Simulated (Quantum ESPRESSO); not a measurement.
# FePt3 (Isoferroplatinum): which magnetic order is lowest

Does FePt3 (Isoferroplatinum) prefer parallel or opposed moments?

Calculated with Quantum ESPRESSO 7.5; PBEsol; plane waves with GBRV 1.5 PBEsol potentials, no spin-orbit coupling.

## 1. The starting structure

Symmetry: Pm-3m, No. 221, cubic system. The conventional cell has a = 3.864 Å, b = 3.864 Å, c = 3.864 Å, α = 90.00°, β = 90.00°, γ = 90.00°. Nearest to Fe lie 12 Pt at 2.73 Å. Pt has 4 Fe at 2.73 Å and 8 Pt at 2.73 Å nearest. Farther neighbours are not listed.

Structure file:

```cif
data_structure
_symmetry_space_group_name_H-M 'Pm-3m'
_symmetry_Int_Tables_number 221
_cell_length_a 3.8640
_cell_length_b 3.8640
_cell_length_c 3.8640
_cell_angle_alpha 90.000
_cell_angle_beta 90.000
_cell_angle_gamma 90.000
_cell_volume 57.69
loop_
_atom_site_label
_atom_site_type_symbol
_atom_site_symmetry_multiplicity
_atom_site_Wyckoff_symbol
_atom_site_fract_x
_atom_site_fract_y
_atom_site_fract_z
_atom_site_occupancy
Fe1 Fe 1 a 0.00000 0.00000 0.00000 1
Pt1 Pt 3 c 0.00000 0.50000 0.50000 1
```

The cell comes from the Crystallography Open Database.

## 2. Run 1 (ferro +)

The signs are those of the starting moments on the seeded atoms, the atoms that are given a moment.

Input file pw.in:

```
&CONTROL
  calculation = 'scf'
  prefix = 'pwscf'
  outdir = './tmp'
  pseudo_dir = './pseudo'
  disk_io = 'nowf'
/
&SYSTEM
  ibrav = 0
  celldm(1) = 8
  nat = 4
  ntyp = 2
  ecutwfc = 40
  ecutrho = 280
  nbnd = 43
  occupations = 'smearing'
  smearing = 'fd'
  degauss = 0.00367493
  nspin = 2
  starting_magnetization(1) = 0.175
  starting_magnetization(2) = 0
/
&ELECTRONS
  conv_thr = 8d-09
  electron_maxstep = 150
  mixing_beta = 0.3
/
ATOMIC_SPECIES
Fe     55.8450 fe_pbesol_v1.5.uspp.F.UPF
Pt    195.0840 pt_pbesol_v1.4.uspp.F.UPF
CELL_PARAMETERS alat
   0.9127377181942    0.0000000000000    0.0000000000000
   0.0000000000000    0.9127377181942    0.0000000000000
   0.0000000000000    0.0000000000000    0.9127377181942
ATOMIC_POSITIONS crystal
Fe      0.0000000000    0.0000000000    0.0000000000
Pt      0.0000000000    0.5000000000    0.5000000000
Pt      0.5000000000    0.0000000000    0.5000000000
Pt      0.5000000000    0.5000000000    0.0000000000
K_POINTS automatic
12 12 12 0 0 0
```

Started as:

```bash
$ OMP_NUM_THREADS=1 mpirun -n 4 pw.x -nk 4 -in pw.in > pw.out
```

Log:

```text
Program PWSCF v.7.5 starts

     Message from routine setup:
     using ibrav=0 with symmetry is DISCOURAGED, use correct ibrav instead

     K-points division:     npool     =       4
     Subspace diagonalization in iterative solution of the eigenvalue problem:

     G-vector sticks info
     --------------------
     sticks:   dense  smooth     PW     G-vecs:    dense   smooth      PW
     Sum        1201     673    213                31031    13301    2325

     Using Slab Decomposition

     bravais-lattice index     =            0
     lattice parameter (alat)  =       8.0000  a.u.
     unit-cell volume          =     389.3211 (a.u.)^3
     number of atoms/cell      =            4
     number of atomic types    =            2
     number of electrons       =        64.00
     number of Kohn-Sham states=           43
     kinetic-energy cutoff     =      40.0000  Ry
     charge density cutoff     =     280.0000  Ry
     scf convergence threshold =      8.0E-09
     mixing beta               =       0.3000
     number of iterations used =            8  plain     mixing
     Exchange-correlation= SLA  PW   PSX  PSC
                           (   1   4  10   8   0   0   0)

     celldm(1)=   8.000000  celldm(2)=   0.000000  celldm(3)=   0.000000
     celldm(4)=   0.000000  celldm(5)=   0.000000  celldm(6)=   0.000000

     crystal axes: (cart. coord. in units of alat)
               a(1) = (   0.912738   0.000000   0.000000 )
               a(2) = (   0.000000   0.912738   0.000000 )
               a(3) = (   0.000000   0.000000   0.912738 )

     reciprocal axes: (cart. coord. in units 2 pi/alat)
               b(1) = (  1.095605  0.000000  0.000000 )
               b(2) = (  0.000000  1.095605  0.000000 )
               b(3) = (  0.000000  0.000000  1.095605 )

     PseudoPot. # 1 for Fe read from file:
     fe_pbesol_v1.5.uspp.F.UPF
     Pseudo is Ultrasoft + core correction, Zval = 16.0
     Generated by new atomic code, or converted to UPF format
     Using radial grid of  861 points,  6 beta functions with:
                l(1) =   0
                l(2) =   0
                l(3) =   1
                l(4) =   1
                l(5) =   2
                l(6) =   2
     Q(r) pseudized with  8 coefficients,  rinner =    1.000   1.000   1.000
                                                       1.000   1.000

     PseudoPot. # 2 for Pt read from file:
     pt_pbesol_v1.4.uspp.F.UPF
     Pseudo is Ultrasoft + core correction, Zval = 16.0
     Generated by new atomic code, or converted to UPF format
     Using radial grid of  985 points,  6 beta functions with:
                l(1) =   0
                l(2) =   0
                l(3) =   1
                l(4) =   1
                l(5) =   2
                l(6) =   2
     Q(r) pseudized with  8 coefficients,  rinner =    1.300   1.300   1.300
                                                       1.300   1.300

     atomic species   valence    mass     pseudopotential
     Fe               16.00    55.84500     Fe( 1.00)
     Pt               16.00   195.08400     Pt( 1.00)

     Starting magnetic structure
     atomic species   magnetization
     Fe              0.175
     Pt              0.000

     48 Sym. Ops., with inversion, found

   Cartesian axes

     site n.     atom                  positions (alat units)
         1        Fe     tau(   1) = (   0.0000000   0.0000000   0.0000000  )
         2        Pt     tau(   2) = (   0.0000000   0.4563689   0.4563689  )
         3        Pt     tau(   3) = (   0.4563689   0.0000000   0.4563689  )
         4        Pt     tau(   4) = (   0.4563689   0.4563689   0.0000000  )

     number of k points=    84  Fermi-Dirac smearing, width (Ry)=  0.0037
                       cart. coord. in units 2pi/alat
        k(    1) = (   0.0000000   0.0000000   0.0000000), wk =   0.0005787
        k(    2) = (   0.0000000   0.0000000   0.0913004), wk =   0.0034722
        k(    3) = (   0.0000000   0.0000000   0.1826008), wk =   0.0034722
        k(    4) = (   0.0000000   0.0000000   0.2739012), wk =   0.0034722
        k(    5) = (   0.0000000   0.0000000   0.3652017), wk =   0.0034722
        [... 79 further k-points ...]

     Dense  grid:    31031 G-vectors     FFT dimensions: (  40,  40,  40)

     Smooth grid:    13301 G-vectors     FFT dimensions: (  30,  30,  30)

     Check: negative core charge=   -0.000015
     Generating pointlists ...
     new r_m :   0.2662 (alat units)  2.1298 (a.u.) for type    1
     new r_m :   0.2662 (alat units)  2.1298 (a.u.) for type    2

     Initial potential from superposition of free atoms

     starting charge      61.5000, renormalised to      64.0000

     negative rho (up, down):  2.752E-01 2.753E-01
     Starting wfcs are   49 randomized atomic wfcs

     Self-consistent Calculation

     iteration #  1     ecut=    40.00 Ry     beta= 0.30
     Davidson diagonalization with overlap
     ethr =  1.00E-02,  avg # of iterations =  3.1

     negative rho (up, down):  2.585E-01 2.581E-01

     total energy              =    -877.57202519 Ry
     estimated scf accuracy    <      14.46006958 Ry

     total magnetization       =     0.86 Bohr mag/cell
     absolute magnetization    =     0.91 Bohr mag/cell

     iteration #  2     ecut=    40.00 Ry     beta= 0.30
     Davidson diagonalization with overlap
     ethr =  1.00E-02,  avg # of iterations =  2.4

     negative rho (up, down):  2.586E-01 2.582E-01

     total energy              =    -880.46126193 Ry
     estimated scf accuracy    <      31.75744913 Ry

     total magnetization       =     0.17 Bohr mag/cell
     absolute magnetization    =     0.18 Bohr mag/cell

     iteration #  3     ecut=    40.00 Ry     beta= 0.30
     Davidson diagonalization with overlap
     ethr =  1.00E-02,  avg # of iterations =  2.8

     negative rho (up, down):  2.551E-01 2.524E-01

     total energy              =    -881.56891866 Ry
     estimated scf accuracy    <       1.23307927 Ry

     total magnetization       =     3.78 Bohr mag/cell
     absolute magnetization    =     3.80 Bohr mag/cell

     [... further iterations left out ...]

     iteration # 14     ecut=    40.00 Ry     beta= 0.30
     Davidson diagonalization with overlap
     ethr =  4.62E-09,  avg # of iterations =  2.1

     negative rho (up, down):  2.542E-01 2.445E-01

     total energy              =    -881.91165704 Ry
     estimated scf accuracy    <       0.00000022 Ry

     total magnetization       =     4.38 Bohr mag/cell
     absolute magnetization    =     4.54 Bohr mag/cell

     iteration # 15     ecut=    40.00 Ry     beta= 0.30
     Davidson diagonalization with overlap
     ethr =  3.36E-10,  avg # of iterations =  2.9

     negative rho (up, down):  2.542E-01 2.444E-01

     total energy              =    -881.91165718 Ry
     estimated scf accuracy    <       0.00000007 Ry

     total magnetization       =     4.38 Bohr mag/cell
     absolute magnetization    =     4.54 Bohr mag/cell

     iteration # 16     ecut=    40.00 Ry     beta= 0.30
     Davidson diagonalization with overlap
     ethr =  1.05E-10,  avg # of iterations =  2.1

     negative rho (up, down):  2.542E-01 2.444E-01

     total energy              =    -881.91165723 Ry
     estimated scf accuracy    <       0.00000002 Ry

     total magnetization       =     4.38 Bohr mag/cell
     absolute magnetization    =     4.55 Bohr mag/cell

     iteration # 17     ecut=    40.00 Ry     beta= 0.30
     Davidson diagonalization with overlap
     ethr =  3.03E-11,  avg # of iterations =  2.2

     negative rho (up, down):  2.542E-01 2.444E-01

     Magnetic moment per site  (integrated on atomic sphere of radius R)
     atom   1 (R=0.266)  charge= 14.7432  magn=  3.2962
     atom   2 (R=0.266)  charge= 13.9689  magn=  0.3745
     atom   3 (R=0.266)  charge= 13.9689  magn=  0.3745
     atom   4 (R=0.266)  charge= 13.9689  magn=  0.3745

     End of self-consistent calculation

     Number of k-points >= 100: set verbosity='high' to print the bands.

     the Fermi energy is    21.4310 ev

!    total energy              =    -881.91165724 Ry
     estimated scf accuracy    <          3.1E-09 Ry
     smearing contrib. (-TS)   =      -0.00252473 Ry
     internal energy E=F+TS    =    -881.90913251 Ry

     The total energy is F=E-TS. E is the sum of the following terms:
     one-electron contribution =    -184.31657985 Ry
     hartree contribution      =     144.40457179 Ry
     xc contribution           =    -199.02780941 Ry
     ewald contribution        =    -642.96931505 Ry

     total magnetization       =     4.38 Bohr mag/cell
     absolute magnetization    =     4.55 Bohr mag/cell

     convergence has been achieved in  17 iterations

=------------------------------------------------------------------------------=
   JOB DONE.
=------------------------------------------------------------------------------=
```

Run time: 3.6 min. Hardware: 4 MPI ranks of Intel Xeon at 2.50GHz (Skylake/Cascade Lake), shared host; peak memory 0.56 GiB; 12 min of CPU time.

Spin moment in the atom's sphere by atom:

```csv
atom,spin moment in the atom's sphere (μB)
Fe1,3.30
Pt2,0.37
Pt3,0.37
Pt4,0.37
```

Read from the output:

```yaml
smearing_term_ts: 0.03435 eV
magnetization: 4.382 μB
absolute_magnetization: 4.546 μB
final_state: ferromagnetic
```

[end of part 1 of 2]

[Logs and program files are shortened in this print: banners, set-up blocks, solver, clock and traceback lines can be left out without a mark of their own.]

[Logs are printed without paths, hosts, clocks, repeated set-up lines and the standing remarks that a program may print on its own settings, such as how far it seeks lower states.]

[Hosts, paths, dates, database ids (printed as entryN), source tags and the programs' standing remarks are cut or masked in the printed files.]

[Where a cell is said to come from a database of computed structures, the database is the Materials Project.]
